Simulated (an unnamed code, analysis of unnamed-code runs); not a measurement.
# V_Cl (0) in a 48-atom cell of SrCl2 (Fm-3m), part 2 of 2

One charge state (0) of a vacancy in SrCl2 (Fm-3m), run in a cell of 48 host atoms with 1 Cl taken out.

unnamed code; plane-wave PAW DFT, LDA; relaxation and single points of a defect supercell.

So far: Set-up; Geometry, LDA.

## 3. Single point

Level of this step: plane-wave PAW DFT, LDA; single point of a neutral defect supercell on the structure relaxed with LDA (unnamed code).

This run also reports how far each state near the gap is spread, and the spin density at the nuclei.

File q0_M1.point/input.yaml:

```yaml
crystal:
  checkpoint: "../q0_M1.relax_smeared.run"
  host: checkpoint
basis:
  ecutwfc: 420
  xc_grid: 2
hamiltonian:
  xc: lda
kpoints:
  mp_grid: { grid: [1, 1, 1] }
magnetization:
  spin_polarized: true
  initial_magnetization: 1
  spin_locking: { lock_magnetization: hard }
scf:
  occupations: { method: fermi_dirac, width: 0.01 }
  max_iter: 100
output:
  forces: true
  eigenvalues: true
  charged_corrections:
    epsilon: 3.02
    static_epsilon: 7.8
    defect_position: [0.5, 0.5, 0.25]
  eigenstates: { localisation: true }
  populations: true
  efg: {}
  band_densities: [{ bands: [v1, v1] }, { bands: [c1, c1] }]
  write_density: true
  write_potential: true
  volumetric_format: npy
checkpoint:
  write: "../q0_M1.point.run"
  compress: false
  write_wavefunctions: false
  write_every: 100000
```

Launch:

```
$ dft run input.yaml --threads 4 --pin off --max-ram 7536MiB --backend cpu --events-out ev --progress --plain --runs-dir out
```

Numbers of over 12 decimals in the logs are rounded to 6 here.

The log of the run:

```text
[...]
crystal.checkpoint: the structure is that of <dir>, a `relax` run, at its step 4: its result, under lda at a charge of 0 e; 47 atoms read, 0 with a starting moment; no density is read with it (checkpoint.read); crystal.structure_sha256 for this input is
Sr: output.efg is read without spin–orbit coupling, which moves field gradients at and beside such atoms by some per cent and up to a factor of two; PAW files take it under magnetization.noncollinear and magnetization.spin_orbit
[...]
Crystal: 47 atoms, lattice volume = 1258.792 Å³
Basis set: ecut = 420 eV, 24643 PW (Γ), exchange–correlation on 160×160×160 points (8 copies of the dense FFT grid, shifted against one another)
Bands: 236, of which v1, the nominal top of the filled ones, is band 189 counted from 1 (188 counted from 0)
Symmetry: 1 space group operations
[...]
k-points: 1
[...]
Starting moments: Σ|m| = 1 μB on 47 of 47 sites
[...]
SCF iter   1: F=—  HF=-87614.461034 eV  |F-HF|=—  |Δ(HF+E_count)|=         —  Δρ=2.30e-2 (↑2.30e-2 ↓2.29e-2)  dr2=5.27e1  dr2_m=2.88e-2  M=1.000 μB ∫|m|=1.019 μB  β_m=0.30  ethr=3.10e-3  ⟨swp⟩=13.0  Hψ=3168  notcnv=0  defer=8
[...]
SCF iter  10: F=-87592.766296 eV  HF=-87592.766296 eV  |F-HF|=2.04e-10  |Δ(HF+E_count)|=   1.25e-8  Δρ=1.66e-7 (↑1.62e-7 ↓1.66e-7)  dr2=1.61e-9  dr2_m=1.09e-11  M=1.000 μB ∫|m|=1.025 μB  ethr=1.19e-11  ⟨swp⟩=8.5  Hψ=2769  notcnv=0
SCF 1 converged in 10 iterations: F = -87592.766296 eV  dr2 = 1.61e-9
[...]
SCF converged after 10 iterations
Stability checked in part: among states of this total moment the steps that led to this state did not find it unstable. No probe was made; neither looks for a lower state of another moment (fixed_total_moment; see scf.lower_state_search)
Magnetization: 1.0000 μB (189.0000 up, 188.0000 down)
Absolute magnetization: 1.0248 μB (∫|ρ↑−ρ↓|, with the PAW one-centre terms)
[...]
Per-site moments (μB) at R_I (Å): [(0.00145106, 1.210829), (0.00145349, 1.211675), (0.00145703, 1.211056), [... 44 left out ...]
Free energy (F): -87592.766296 eV
[...]
Internal energy: -87592.766296 eV  (E = F + TS)
E sigma→0 (E₀):  -87592.766296 eV
Fermi energy:    7.849615 (↑ 8.071364, ↓ 5.771667) eV
[...]
--- Forces (eV/Å), atoms counted from 1 ---
  atom   1  Sr    -0.00095415    -0.00102764    -0.00062576
  atom   2  Sr    -0.00130188    -0.00156071    -0.00010234
  [... 4 atoms left out ...]
  atom   7  Sr     0.00230062    -0.00087012    -0.00005570
  [... 2 atoms left out ...]
  atom  10  Sr    -0.00055194     0.00050826    -0.00003370
  atom  11  Sr    -0.00072406     0.00233687    -0.00070558
  [... 4 atoms left out ...]
  atom  16  Sr     0.00118282    -0.00012431    -0.00035719
  [... 20 atoms left out ...]
  atom  37  Cl    -0.00250676    -0.00148078     0.00083916
  atom  38  Cl    -0.00026094    -0.00071920    -0.00253586
  [... 2 atoms left out ...]
  atom  41  Cl    -0.00025510    -0.00014582    -0.00130982
  [... 1 atom left out ...]
  atom  43  Cl    -0.00283558    -0.00099357    -0.00054063
  [... 2 atoms left out ...]
  atom  46  Cl     0.00076033     0.00401325    -0.00031201
  atom  47  Cl     0.00101863     0.00017899     0.00323184
  max |Σ_I F_I| component: 1.55e-6 eV/Å
--- PAW observables at the nuclei: V_zz in 10²¹ V/m², potentials from the cell's mean, atoms counted from 1 ---
  [... 12 lines on atoms farther from the defect left out ...]
  atom   7  Sr V_zz =    +2.548454   η = 0.0043   by run symmetry: allowed
            electrostatic potential = -5506.580361 V   contact ρ = 399264.472117 e/Å³   contact ρ_s (e/Å³): all electrons +1.356932, valence +1.344187
  [... 4 lines on atoms farther from the defect left out ...]
  atom  10  Sr V_zz =    +2.525493   η = 0.0110   by run symmetry: allowed
[...]
atom  11  Sr V_zz =    +2.507150   η = 0.0012   by run symmetry: allowed
[...]
atom  16  Sr V_zz =    +2.532477   η = 0.0053   by run symmetry: allowed
[...]
atom  37  Cl V_zz =    +1.248485   η = 0.0296   by run symmetry: allowed
[...]
atom  38  Cl V_zz =    +1.246185   η = 0.0324   by run symmetry: allowed
[...]
atom  41  Cl V_zz =    +1.233120   η = 0.0278   by run symmetry: allowed
[...]
atom  43  Cl V_zz =    +1.245171   η = 0.0265   by run symmetry: allowed
[...]
atom  46  Cl V_zz =    +1.243342   η = 0.0322   by run symmetry: allowed
[...]
atom  47  Cl V_zz =    +1.247738   η = 0.0322   by run symmetry: allowed
[...]
--- Band table (eV) ---
[...]
--- Löwdin populations: 47 sites ---
  site symbol       q [e]    m [muB]
     0     Sr      8.3778     0.0043
     1     Sr      8.3778     0.0043
  [... 4 atoms left out ...]
     6     Sr      8.4664     0.1205
  [... 2 atoms left out ...]
     9     Sr      8.4654     0.1193
    10     Sr      8.4650     0.1188
  [... 4 atoms left out ...]
    15     Sr      8.4655     0.1193
  [... 20 atoms left out ...]
    36     Cl      7.7024     0.0090
    37     Cl      7.7024     0.0090
  [... 2 atoms left out ...]
    40     Cl      7.7024     0.0089
  [... 1 atom left out ...]
    42     Cl      7.7024     0.0090
  [... 2 atoms left out ...]
    45     Cl      7.7024     0.0089
    46     Cl      7.7024     0.0089
  spilling = 0.010146 (of n_electrons = 377.000000)
--- Band densities, each state counted as filled ---
  window                                       electrons  max residual (eV)  cut levels
  bands: [v1, v1]                    1.000000 + 1.000000             2.2e-4           0
  bands: [c1, c1]                    1.000000 + 1.000000             1.7e-4           2
```

Run time: 42 s. Hardware: 4 threads of Intel Xeon Platinum 8488C (Sapphire Rapids), shared host; peak memory 1.9 GiB.

The column dr2 measures how far the density is from self-consistency, as an energy; F and HF (Harris–Foulkes) agree once it is small.

States next to the filling edge at the first k-point, on the run's own zero (eigenstates.tsv). The participation number counts the atoms that a state is spread over, of 47; bands count from 0.

| spin | band | energy (eV) | occupation | participation | largest share on | share |
| --- | --- | --- | --- | --- | --- | --- |
| down | 182 | 3.164 | 1.00 | 13.1 | Cl26 | 0.11 |
| down | 183 | 3.164 | 1.00 | 13.4 | Cl28 | 0.11 |
| down | 184 | 3.164 | 1.00 | 13.5 | Cl29 | 0.11 |
| down | 185 | 3.423 | 1.00 | 30.3 | Cl35 | 0.04 |
| down | 186 | 3.423 | 1.00 | 31.0 | Cl36 | 0.04 |
| down | 187 | 3.424 | 1.00 | 30.7 | Cl45 | 0.04 |
| down | 188 | 8.109 | 0.00 | 19.0 | Sr7 | 0.09 |
| down | 189 | 8.588 | 0.00 | 43.8 | Sr3 | 0.04 |
| down | 190 | 8.588 | 0.00 | 44.4 | Sr12 | 0.03 |
| down | 191 | 8.588 | 0.00 | 43.8 | Sr8 | 0.04 |
| down | 192 | 8.996 | 0.00 | 39.3 | Sr7 | 0.05 |
| up | 183 | 3.161 | 1.00 | 13.3 | Cl23 | 0.11 |
| up | 184 | 3.162 | 1.00 | 13.4 | Cl29 | 0.11 |
| up | 185 | 3.420 | 1.00 | 30.2 | Cl35 | 0.04 |
| up | 186 | 3.421 | 1.00 | 31.0 | Cl36 | 0.04 |
| up | 187 | 3.421 | 1.00 | 30.6 | Cl45 | 0.04 |
| up | 188 | 7.590 | 1.00 | 12.5 | Sr7 | 0.12 |
| up | 189 | 8.563 | 0.00 | 44.0 | Sr7 | 0.04 |
| up | 190 | 8.563 | 0.00 | 44.0 | Sr7 | 0.04 |
| up | 191 | 8.564 | 0.00 | 43.7 | Sr10 | 0.03 |
| up | 192 | 8.881 | 0.00 | 44.6 | Sr7 | 0.03 |
| up | 193 | 9.257 | 0.00 | 37.5 | Sr14 | 0.04 |

Under LDA at the zone centre alone, the highest filled state is spin up, spread over 13 of 47 atoms, and the lowest empty one, 0.52 eV above it, is spin down, spread over 19 of 47 atoms.

Löwdin populations of the atoms near the centre, and their excess over far atoms of the same element, which can also hold differences between inequivalent host sites (the log counts sites from 0):

```csv
atom,distance from the centre (Å),electrons,excess
Sr7,2.97,8.466,0.089
Sr16,2.97,8.465,0.088
Sr11,2.98,8.465,0.087
Sr10,2.98,8.465,0.088
Cl47,3.33,7.702,0.001
Cl38,3.33,7.702,0.001
Cl46,3.33,7.702,0.001
Cl43,3.33,7.702,0.001
```

The atoms' spheres hold 0.18 of the 1 μB, none over 0.03 μB.

Isotropic hyperfine couplings from the contact spin densities (Fermi contact term with core polarisation, no dipolar part), the largest:

```csv
atom,isotope,distance from the centre (Å),contact spin density (e/Å³),A (MHz)
Cl38,35Cl,3.33,0.606,39.4
Cl37,35Cl,3.34,0.606,39.4
Cl46,35Cl,3.33,0.605,39.3
Cl47,35Cl,3.33,0.605,39.3
Cl43,35Cl,3.33,0.605,39.3
Cl41,35Cl,3.33,0.604,39.2
Sr7,87Sr,2.97,1.36,-39.1
Sr16,87Sr,2.97,1.34,-38.5
Sr10,87Sr,2.98,1.33,-38.4
Sr11,87Sr,2.98,1.32,-38.1
```

Spin density in the ac plane at fractional y = 0.500, through the centre, with atoms of Sr and Cl within 0.45 Å of it.

Values in units of 1e-2 e/Å³, 13 rows by 16 columns, each cell a mean:
```
0.0 0.1 0.2 0.1 0.1 0.1 0.1 0.4 0.6 0.1 0.0 0.0 0.0 0.0 0.0 0.0
0.0 0.1 0.2 0.1 0.0 0.0 0.1 0.3 0.3 0.0 0.0 0.0 0.0 0.0 0.0 0.0
0.0 0.0 0.1 0.0 0.0 0.0 0.0 0.1 0.1 0.0 0.0 0.0 0.0 0.0 0.0 0.0
0.0 0.0 0.0 0.0 0.0 0.0 0.0 0.0 0.0 0.0 0.0 0.0 0.0 0.0 0.0 0.0
0.0 0.0 0.0 0.0 0.0 0.0 0.0 0.0 0.1 0.1 0.0 0.0 0.1 0.2 0.1 0.0
0.0 0.0 0.0 0.0 0.0 0.0 0.0 0.1 0.1 0.1 0.0 0.0 0.1 0.2 0.1 0.0
0.0 0.0 0.0 0.0 0.0 0.0 0.1 0.2 0.3 0.2 0.1 0.4 0.1 0.0 0.1 0.0
0.0 0.0 0.0 0.0 0.0 0.0 0.3 0.6 0.9 0.8 0.3 0.2 0.1 0.0 0.0 0.0
0.0 0.0 0.1 0.1 0.1 0.2 1.2 1.9 2.3 2.0 1.0 0.3 0.1 0.1 0.1 0.0
0.1 0.1 0.6 0.6 0.3 1.1 2.5 3.0 3.1 2.3 1.1 0.4 0.2 0.1 0.1 0.0
0.1 0.1 0.3 0.2 0.2 1.1 2.1 2.7 2.7 1.6 0.6 0.2 0.1 0.1 0.0 0.0
0.0 0.0 0.0 0.0 0.1 0.3 1.1 1.8 1.5 0.5 0.1 0.0 0.0 0.0 0.0 0.0
0.0 0.0 0.0 0.1 0.6 0.2 0.2 0.3 0.3 0.1 0.0 0.0 0.0 0.0 0.0 0.0
```
Columns run along a (11.8 Å), rows up along c (11.8 Å). Atoms in or near the plane, at fractional coordinates: Sr at (0.00, 0.50), Sr at (0.25, 0.25), Sr at (0.50, 0.00), Sr at (0.75, 0.75), Cl at (0.00, 0.75), Cl at (0.25, 0.50), Cl at (0.75, 0.00), Cl at (0.00, 0.25), Cl at (0.26, 0.00), Cl at (0.50, 0.75), Cl at (0.74, 0.49).

Valence density in the ac plane at fractional y = 0.500, through the centre, with atoms of Sr and Cl within 0.45 Å of it. It is the smooth field of the valence electrons, not physical close to the nuclei.

Values in e/Å³, 13 rows by 16 columns, each cell a mean:
```
0.0 0.0 0.3 1.2 1.1 0.3 0.4 1.9 1.6 0.3 0.4 1.3 1.1 0.3 0.0 0.0
0.2 0.1 0.1 0.2 0.1 0.0 0.1 0.2 0.3 0.1 0.1 0.3 0.2 0.1 0.0 0.1
1.3 0.6 0.1 0.0 0.0 0.0 0.1 0.9 1.3 0.6 0.2 1.1 1.9 0.7 0.2 0.9
1.2 0.4 0.0 0.0 0.0 0.0 0.4 1.4 1.2 0.5 0.4 2.1 2.0 0.5 0.4 1.4
0.3 0.1 0.0 0.0 0.1 0.1 0.2 0.4 0.2 0.1 0.1 0.4 0.3 0.1 0.2 0.4
1.4 0.5 0.1 0.6 1.0 0.5 0.1 0.0 0.0 0.0 0.1 0.6 1.0 0.4 0.1 0.7
2.2 0.6 0.4 1.4 1.3 0.5 0.0 0.0 0.0 0.0 0.4 1.3 1.3 0.5 0.4 2.2
0.6 0.1 0.2 0.7 0.5 0.1 0.0 0.0 0.0 0.0 0.3 0.8 0.5 0.1 0.2 0.9
0.7 0.3 0.1 0.4 0.8 0.3 0.0 0.0 0.0 0.0 0.0 0.1 0.0 0.0 0.1 0.4
1.3 0.6 0.3 2.0 2.3 0.7 0.0 0.0 0.0 0.0 0.0 0.0 0.0 0.0 0.3 1.3
0.8 0.2 0.3 1.4 1.0 0.1 0.0 0.0 0.0 0.0 0.0 0.0 0.0 0.0 0.3 1.0
0.0 0.0 0.0 0.2 0.5 0.3 0.1 0.1 0.3 0.2 0.0 0.1 0.3 0.2 0.1 0.1
0.0 0.0 0.2 1.1 1.3 0.8 0.2 1.5 2.2 0.8 0.2 1.1 1.3 0.7 0.1 0.0
```
Columns run along a (11.8 Å), rows up along c (11.8 Å). Atoms in or near the plane, at fractional coordinates: Sr at (0.00, 0.50), Sr at (0.25, 0.25), Sr at (0.50, 0.00), Sr at (0.75, 0.75), Cl at (0.00, 0.75), Cl at (0.25, 0.50), Cl at (0.75, 0.00), Cl at (0.00, 0.25), Cl at (0.26, 0.00), Cl at (0.50, 0.75), Cl at (0.74, 0.49).

Electrostatic potential energy in the ac plane at fractional y = 0.500, through the centre, with atoms of Sr and Cl within 0.45 Å of it. With pseudopotentials it is smooth inside the atoms' cores, unlike the true potential.

Values in eV, 13 rows by 16 columns, each cell a mean:
```
 10  10   7 -19 -18   5  -2 -51 -44   0   4 -25 -21   6  10  10
  8   9   9   8   9   9   5   2   4   8   9   5   3   5   8   9
-28   0  10  10  10  10   9  -9 -26   0   5 -26 -54 -11   6 -10
-32   4  10  10  10  10   5 -33 -33   2  -3 -62 -61  -4   3 -32
  4   7   9  10  10  10   8   4   7   8   4  -4   1   8   8   3
-35  -6   7  -1 -14   3  10  10  10  10   8  -1 -11   5   6 -12
-71  -9   3 -35 -40   1  10  10  10  10   4 -36 -40   1  -3 -65
 -7   6   7  -4   0   8   9  10  10  10   7  -6   1   8   1 -16
 -4   6   8  -2 -16  -1   7  10  10  10  10  10  10   9   8   4
-42  -1  -1 -59 -75 -12   8  10  10  10  10  10  10  10   6 -31
 -7   7  -1 -34 -22   4   9  10   9   9  10  10  10  10   6 -14
 10   9   7   5   1   6   9   4  -2   2   8   9   5   8   9   9
 10  10   8 -19 -41  -6   3 -40 -68 -14   5 -19 -37  -1  10  10
```
Columns run along a (11.8 Å; values clipped at the 3rd and 97th percentile), rows up along c (11.8 Å). Atoms in or near the plane, at fractional coordinates: Sr at (0.00, 0.50), Sr at (0.25, 0.25), Sr at (0.50, 0.00), Sr at (0.75, 0.75), Cl at (0.00, 0.75), Cl at (0.25, 0.50), Cl at (0.75, 0.00), Cl at (0.00, 0.25), Cl at (0.26, 0.00), Cl at (0.50, 0.75), Cl at (0.74, 0.49).

From the caveats of place-levels on the LDA run of this state at the zone centre alone, each cut to its opening words:

- charge 0 (1 μB): its only k-point is the zone centre, where a defect's energies can be off by tenths of an eV or more
- charge 0 (1 μB): its alignment with the host at atomic sites is doubtful: the mean over the far sites moves by -0.0560 eV from their farther parts to their nearer, more than [...]

## 4. What came out

| Item | Value |
| --- | --- |
| charge | 0 |
| total moment | 1.00 μB, locked in the input |
| energy gained in the first finished relaxation of this state as set up | 0.25 eV, from the randomly displaced start |
| largest displacement from the ideal sites | 0.07 Å |
| atoms nearest to the centre | Sr 2.97, Sr 2.97, Sr 2.98, Sr 2.98, Cl 3.33, Cl 3.33, Cl 3.33, Cl 3.33, Cl 3.33, Cl 3.34 Å |
| highest filled state at the first k-point | spin up, spread over 13 of 47 atoms |
| lowest empty state at the first k-point | 0.52 eV above it, spin down, spread over 19 of 47 atoms |
| largest contact hyperfine coupling | 39 MHz (35Cl, Cl38) |

At charge 0 the cell relaxes by 0.25 eV from its start (a figure that depends in part on that start) in its first finished relaxation; after the last one (LDA) atoms stand up to 0.07 Å from the ideal sites; at the first k-point the highest filled state is spread over 13 of 47 atoms and the lowest empty one lies 0.52 eV above it. place-levels (LDA) holds charge 0 at 1 μB, and puts (+1/0) at 4.31 eV above the valence top, with a gap of 5.10 eV. The energy fell by 0.248 eV from the randomly displaced start; against the sites as typed, Cl47 ends farthest off, by 0.07 Å, once the mean shift is taken out. What this leaves open: sampling at the zone centre alone can move energies of charged and open-shell states by tenths of an eV or more in cells of this size; LDA makes the gap too small and tends to spread out bound carriers.

[Logs are printed without paths, hosts, clocks, repeated set-up lines and the standing remarks that a program may print on its own settings, such as how far it seeks lower states.]

[Hosts, paths, dates, database ids (printed as entryN), source tags and the programs' standing remarks are cut or masked in the printed files.]

[A defect's name tells the site on which it was built; relaxed atoms can leave that site.]

[For some hosts the program warned that the k-mesh of the response run may be too coarse for force constants and the static dielectric constant; such warnings are not shown here.]
